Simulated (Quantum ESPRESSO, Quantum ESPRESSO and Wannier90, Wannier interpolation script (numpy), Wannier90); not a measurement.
# Strain and the Hall conductivities of Zr

Aim: follow the Hall conductivities of Zr as the cell is strained.

Main program and level: Quantum ESPRESSO and Wannier90; PBE, plane waves, spinors with spin–orbit coupling; Wannier interpolation.

Most raw output is cut from this account.

## 1. Starting point

It takes space group P6_3/mmc (No. 194, hexagonal). The conventional cell has a = 3.232 Å, b = 3.232 Å, c = 5.147 Å, α = 90.00°, β = 90.00°, γ = 120.00°. Zr has 12 Zr at 3.18 to 3.23 Å nearest.

The cell is taken from the Crystallography Open Database. 

## 2. The state with spin–orbit coupling, Quantum ESPRESSO

A spin Hall current needs spin–orbit coupling here, so the states are spinors from the start. The run fixes the density and the energy scale for the windows of the Wannier step.

Contents of scf.in:

```
&control
  calculation = 'scf', prefix = 'w', outdir = './tmp', pseudo_dir = './pseudo'
/
&system
  ibrav = 0, nat = 2, ntyp = 1
  ecutwfc = 56
  occupations = 'smearing', smearing = 'fd', degauss = 0.003675
  nbnd = 55
  noncolin = .true., lspinorb = .true.
/
&electrons
  conv_thr = 1e-09, mixing_beta = 0.4, mixing_mode = 'plain', electron_maxstep = 100
/
CELL_PARAMETERS angstrom
 3.23200000 0.00000000 0.00000000
 -1.61600000 2.79899410 0.00000000
 0.00000000 0.00000000 5.14700000
ATOMIC_SPECIES
 Zr 1.0 Zr.upf
ATOMIC_POSITIONS crystal
 Zr 0.33333333 0.66666667 0.25000000
 Zr 0.66666667 0.33333333 0.75000000
K_POINTS automatic
 8 8 4 0 0 0
```

On the command line:

```sh
> OMP_NUM_THREADS=1 mpirun -n 4 pw.x -nk 4 -in scf.in > scf.out
```

Run time: 28 s. Hardware: 4 MPI ranks of Arm Neoverse V1, shared host; 1.9 min of CPU time.

Numbers from this step:

```yaml
fermi_energy: 14.16 eV
```

The run, held to time reversal, converged; its Fermi energy lies at 14.16 eV on this program's zero.

## 3. States on the Wannier mesh

This interface needs every point of a uniform mesh, without symmetry, and many empty states for the outer window.

Contents of nscf.in:

```
&control
  calculation = 'nscf', prefix = 'w', outdir = './tmp', pseudo_dir = './pseudo', verbosity = 'low'
/
&system
  ibrav = 0, nat = 2, ntyp = 1
  ecutwfc = 56
  occupations = 'smearing', smearing = 'fd', degauss = 0.003675
  nbnd = 90
  noncolin = .true., lspinorb = .true.
  nosym = .true., noinv = .true.
/
&electrons
  conv_thr = 1e-09, mixing_beta = 0.4, mixing_mode = 'plain', electron_maxstep = 100, diago_full_acc = .true.
/
CELL_PARAMETERS angstrom
 3.23200000 0.00000000 0.00000000
 -1.61600000 2.79899410 0.00000000
 0.00000000 0.00000000 5.14700000
ATOMIC_SPECIES
 Zr 1.0 Zr.upf
ATOMIC_POSITIONS crystal
 Zr 0.33333333 0.66666667 0.25000000
 Zr 0.66666667 0.33333333 0.75000000
K_POINTS crystal
75
 0.0000000000 0.0000000000 0.0000000000 0.01333333
 0.0000000000 0.0000000000 0.3333333333 0.01333333
 0.0000000000 0.0000000000 0.6666666667 0.01333333
 ... (the rest of the uniform mesh)
```

On the command line:

```sh
> OMP_NUM_THREADS=1 mpirun -n 4 pw.x -nk 4 -in nscf.in > nscf.out
```

It took 1.9 min on 4 MPI ranks.

## 4. Overlaps, projections and spin matrices

Overlaps between neighbouring points give spreads and the position operator; the spin matrices serve the spin current.

Contents of pw2wan.in:

```
&inputpp
  outdir = './tmp', prefix = 'w', seedname = 'w'
  write_mmn = .true., write_amn = .true., write_spn = .true., spn_formatted = .true.
/
```

On the command line:

```sh
> OMP_NUM_THREADS=1 mpirun -n 4 pw2wannier90.x -in pw2wan.in > pw2wannier90.out
```

It took 30 s on 4 MPI ranks; 2 min of CPU time.

## 5. Subspace and localisation

Wannier90 first disentangles the subspace, then fixes the gauge.

Contents of w.win:

```
num_wann = 36
num_bands = 74
exclude_bands = 1-16
dis_win_max = 47.29
dis_froz_max = 17.16
dis_num_iter = 200
dis_conv_tol = 1e-7
dis_mix_ratio = 0.8
num_iter = 200
conv_tol = 1e-6
conv_window = 4
num_print_cycles = 50
guiding_centres = true
spinors = true
spn_formatted = true
write_u_matrices = true
begin projections
f=0.333333,0.666667,0.250000:s;p;d
f=0.666667,0.333333,0.750000:s;p;d
end projections
begin unit_cell_cart
ang
 3.23200000 0.00000000 0.00000000
 -1.61600000 2.79899410 0.00000000
 0.00000000 0.00000000 5.14700000
end unit_cell_cart
begin atoms_frac
Zr 0.33333333 0.66666667 0.25000000
Zr 0.66666667 0.33333333 0.75000000
end atoms_frac
mp_grid = 5 5 3
begin kpoints
 0.0000000000 0.0000000000 0.0000000000
 0.0000000000 0.0000000000 0.3333333333
 0.0000000000 0.0000000000 0.6666666667
 ... (the rest of the uniform mesh)
end kpoints
```

On the command line:

```sh
> OMP_NUM_THREADS=1 mpirun -n 4 wannier90.x w > wannier90.out
```

This step gave:

- gauge-invariant spread: 41.68 Å²
- diagonal spread: 0.04234 Å²
- off-diagonal spread: 12.12 Å²
- total spread: 53.84 Å²

Interpolated by postw90 (geninterp) along a path through the zone, the model misses the run's bands near the Fermi energy by 8.9 meV r.m.s. (38 meV at most).

## 6. Interpolation on dense meshes

The spin Berry curvature peaks sharply where spin–orbit coupling splits states near the Fermi energy, so the sum is repeated on finer meshes, and a temperature smooths the occupation step.

A script takes Wannier90's subspace and gauge as they are, with no iterations of its own, and reads the exact spin matrices. Pairs of states closer than 0.02 eV are damped in the spin and orbital sums (the key broadening serves the optics alone). Meshes are rounded to multiples of the Wannier mesh, and the results are averaged over the point group, which imposes its zeros and equalities. 

Contents of berry.in:

```
seed = w
model = wannier90
reduce_mesh = true
fermi_energy = 14.16355
temperature = 300
threads = 4
electrons = 8
meshes = 25 25 15  50 50 30  70 70 42
outer_window = 8.28 47.29
frozen_window = 8.28 17.16
broadening = 0.1
```

On the command line:

```sh
> python berry.py berry.in
```

The job ended after 30 s (4 threads; peak memory 0.42 GiB).

Counting electrons on the dense mesh moves the Fermi energy by -24 meV from the typed one; the mesh and smearing of the self-consistent run and the miss of the model all enter. All sums of the script use the moved value.

The model follows the run's bands within 1.5 eV of the Fermi energy to 8.9 meV r.m.s. and 38 meV at worst, inside the 50 and 400 meV that were set as limits.

On the meshes from coarse to fine the spin Hall component z:xy at 300 K reads -252, -256 and -251 (hbar/e) S/cm. The last step changes it by about 2 %, so at the Fermi energy the sum has settled for this model.

T = 300 K, mesh [70, 70, 42]. Table of spin Hall conductivity by shift of the Fermi energy, zero at the neutral filling; values in (hbar/e) S/cm:

```csv
shift of the Fermi energy (eV),z:xy,x:yz,y:zx
-1.50,232,265,277
-1.35,353,183,199
-1.20,282,322,324
-1.05,277,194,192
-0.95,249,82.7,77.9
-0.80,245,37.8,32.3
-0.65,98.9,-7.8,14.2
-0.50,-47.3,17.6,19.7
-0.35,-77.2,183,187
-0.20,-104,15.3,16
-0.05,-331,-16,-7.6
0.00,-251,-35.8,-9.7
0.05,-150,-57.2,-10.4
0.20,317,-108,9.7
0.35,60.1,-150,-104
0.50,-87.4,-214,-208
0.65,-457,-377,-393
0.80,-589,-587,-612
0.95,-287,-492,-503
1.05,-224,-405,-431
1.20,-87.4,-326,-378
1.35,-256,-254,-365
1.50,-330,-292,-379
```

## 7. Self-consistent run, Quantum ESPRESSO

The cell is changed (volume strain -0.080, counted from the unstrained cell), and the chain is run anew.

The cell differs from the one that the last finished run ended in (a 3.232 → 3.143 Å, b 3.232 → 3.143 Å, c 5.147 → 5.006 Å).

scf.in, as its differences from that of step 2:

```diff
@@ -14,5 +14,5 @@
 CELL_PARAMETERS angstrom
- 3.23200000 0.00000000 0.00000000
- -1.61600000 2.79899410 0.00000000
- 0.00000000 0.00000000 5.14700000
+ 3.14340709 0.00000000 0.00000000
+ -1.57170354 2.72227039 0.00000000
+ 0.00000000 0.00000000 5.00591469
 ATOMIC_SPECIES
```

On the command line:

```sh
> OMP_NUM_THREADS=1 mpirun -n 4 pw.x -nk 4 -in scf.in > scf.out
```

Elapsed: 27 s, on 4 MPI ranks.

Numbers from this step:

```yaml
fermi_energy: 15.59 eV
```

The run, held to time reversal, converged; its Fermi energy lies at 15.59 eV on this program's zero.

## 8. Subspace and localisation

Wannier90 is run for this member, with up to 200 localisation steps.

w.win, as its differences from that of step 5:

```diff
@@ -3,4 +3,4 @@
 exclude_bands = 1-16
-dis_win_max = 47.29
-dis_froz_max = 17.16
+dis_win_max = 50.47
+dis_froz_max = 18.59
 dis_num_iter = 200
@@ -22,5 +22,5 @@
 ang
- 3.23200000 0.00000000 0.00000000
- -1.61600000 2.79899410 0.00000000
- 0.00000000 0.00000000 5.14700000
+ 3.14340709 0.00000000 0.00000000
+ -1.57170354 2.72227039 0.00000000
+ 0.00000000 0.00000000 5.00591469
 end unit_cell_cart
```

On the command line:

```sh
> OMP_NUM_THREADS=1 mpirun -n 4 wannier90.x w > wannier90.out
```

Read from the output:

```yaml
gauge_invariant_spread: 40.93 Å²
diagonal_spread: 0.04705 Å²
off_diagonal_spread: 11.80 Å²
total_spread: 52.77 Å²
```

Interpolated by postw90 (geninterp) along a path through the zone, the model misses the run's bands near the Fermi energy by 11 meV r.m.s. (52 meV at most).

## 9. Sums over the zone

The same sums are made on Wannier90's model.

Contents of berry.in:

```
seed = w
model = wannier90
reduce_mesh = true
fermi_energy = 15.58898
temperature = 300
threads = 4
electrons = 8
meshes = 25 25 15  50 50 30  75 75 45
outer_window = 9.56 50.47
frozen_window = 9.56 18.59
broadening = 0.1
```

On the command line:

```sh
> python berry.py berry.in
```

The job ended after 32 s (4 threads; peak memory 0.42 GiB; 2 min of CPU time).

Counting electrons on the dense mesh moves the Fermi energy by -35 meV from the typed one; the mesh and smearing of the self-consistent run and the miss of the model all enter. All sums of the script use the moved value.

The model follows the run's bands within 1.5 eV of the Fermi energy to 11 meV r.m.s. and 52 meV at worst, inside the 50 and 400 meV that were set as limits.

On the meshes from coarse to fine the spin Hall component z:xy at 300 K reads -272, -233 and -234 (hbar/e) S/cm. The last step changes it by under 1 %.

## 10. The other members

The remaining members follow the same steps, on meshes that follow the cell. Their meshes and the values on the three meshes of the zone sum are listed; a run whose values don't stand shows the reason.

```csv
run,SCF mesh,Wannier mesh,finest sum,spin Hall value on the three meshes
volume strain -0.060,8×8×4,5×5×3,75×75×45,"-301, -279, -277"
volume strain -0.040,8×8×4,5×5×3,75×75×45,"-306, -298, -303"
volume strain -0.020,8×8×4,5×5×3,75×75×45,"-279, -259, -263"
volume strain +0.020,7×7×4,5×5×3,70×70×42,"-210, -226, -224"
volume strain +0.040,7×7×4,5×5×3,70×70×42,"-169, -169, -177"
volume strain +0.060,7×7×4,5×5×3,70×70×42,"-166, -180, -171"
volume strain +0.080,7×7×4,5×5×3,70×70×42,"-149, -166, -163"
```

## 11. The runs together

```csv
run,spin Hall conductivity ((hbar/e) S/cm),"miss along the path near the Fermi energy, r.m.s. (eV)"
unstrained,-251,0.0089
volume strain -0.080,-234,0.011
volume strain -0.060,-277,0.0102
volume strain -0.040,-303,0.0098
volume strain -0.020,-263,0.0089
volume strain +0.020,-224,0.0109
volume strain +0.040,-177,0.0107
volume strain +0.060,-171,0.0102
volume strain +0.080,-163,0.0101
```

The runs together, line y:zx. Spin Hall conductivity, y:zx against shift of the Fermi energy, zero at the neutral filling; values in (hbar/e) S/cm:

```csv
shift of the Fermi energy (eV),unstrained,volume strain -0.080,volume strain -0.060,volume strain -0.040,volume strain -0.020,volume strain +0.020
-1.4,214,215,209,213,211,220
-1.2,324,490,474,446,398,240
-1.0,115,74.9,83.9,93.5,103,139
-0.8,32.3,16.5,21,26,30.1,35.1
-0.6,11.9,1.70,2.50,6.60,10.4,14.5
-0.4,124,99.9,50,56.4,83.5,91.9
-0.2,16,34.6,33.8,30.8,24.5,17.5
0.0,-9.70,-11.9,-7.60,-9.30,-5.70,-8.50
0.2,9.7,18.4,16.4,12.6,12.6,12.4
0.4,-138,-116,-122,-124,-144,-119
0.6,-295,-242,-247,-259,-268,-286
0.8,-612,-552,-575,-589,-606,-620
1.0,-396,-570,-511,-442,-408,-450
1.2,-377,-383,-430,-405,-412,-385
1.4,-367,-377,-387,-383,-384,-350
```

The three components z:xy, x:yz and y:zx, in (ħ/e) S/cm:

```csv
run,z:xy,x:yz,y:zx
unstrained,-251,-36,-10
volume strain -0.080,-234,-30,-12
volume strain -0.060,-277,-27,-8
volume strain -0.040,-303,-29,-9
volume strain -0.020,-263,-33,-6
volume strain +0.020,-224,-39,-8
volume strain +0.040,-177,-32,-9
volume strain +0.060,-171,-38,-9
volume strain +0.080,-163,-29,-8
```

## 12. A law for the trend

If no state crosses the Fermi energy abruptly, the value should move smoothly with the strain ε, and a parabola σ = c0 + c1 ε + c2 ε² should hold the slope and its change. Runs flagged as in doubt, or whose last mesh step exceeds 10 %, are not used. The run “volume strain +0.040” is left out of the fit.

```csv
ε,computed ((hbar/e) S/cm),fit,residual
-0.080,-234,-256,22
-0.060,-277,-266,-11
-0.040,-303,-270,-33
-0.020,-263,-267,4
0.000,-251,-257,6
0.020,-224,-240,16
0.060,-171,-185,14
0.080,-163,-147,-16
```

Least squares gives c0 = -256.6, c1 = 680 and c2 = 8645 (hbar/e) S/cm, with an r.m.s. residual of 17. At ε = 0.040 the fit gives (-256.6) + (680) × (0.040) + (8645) × (0.040)² = -216, and the run left out has -177.

## 13. Results

* spin Hall conductivity z:xy, unstrained: -251 (hbar/e) S/cm
* spin Hall conductivity z:xy, volume strain -0.080: -234 (hbar/e) S/cm
* spin Hall conductivity z:xy, volume strain -0.060: -277 (hbar/e) S/cm
* spin Hall conductivity z:xy, volume strain -0.040: -303 (hbar/e) S/cm
* spin Hall conductivity z:xy, volume strain -0.020: -263 (hbar/e) S/cm
* spin Hall conductivity z:xy, volume strain +0.020: -224 (hbar/e) S/cm
* spin Hall conductivity z:xy, volume strain +0.040: -177 (hbar/e) S/cm
* spin Hall conductivity z:xy, volume strain +0.060: -171 (hbar/e) S/cm
* spin Hall conductivity z:xy, volume strain +0.080: -163 (hbar/e) S/cm

The component that moves most, z:xy, spans -303 to -163 (ħ/e) S/cm over the 9 runs whose values stand. Atoms moved with the cell and were not relaxed. The residuals aren't small against the spread, which can be noise of the meshes and models or real steps; the runs don't tell which. The fit misses the run left out by 39 (hbar/e) S/cm, a large part of the spread of 140, so this law describes the series poorly. All runs share the errors of the recipe, which such a test can't show. Only the intrinsic part is computed; wherever there are carriers, scattering adds side-jump and skew parts of either sign.

[Logs and program files are shortened in this print: banners, set-up blocks, solver, clock and traceback lines can be left out without a mark of their own.]

[Logs are printed without paths, hosts, clocks, repeated set-up lines and the standing remarks that a program may print on its own settings, such as how far it seeks lower states.]

[Hosts, paths, dates, database ids (printed as entryN), source tags and the programs' standing remarks are cut or masked in the printed files.]

[Where a cell is said to come from a database of computed structures, the database is the Materials Project.]

[Lattice constants of own cells that a recipe calls measured were typed without a cited source.]

[This study's Quantum ESPRESSO runs used version 7.5.]
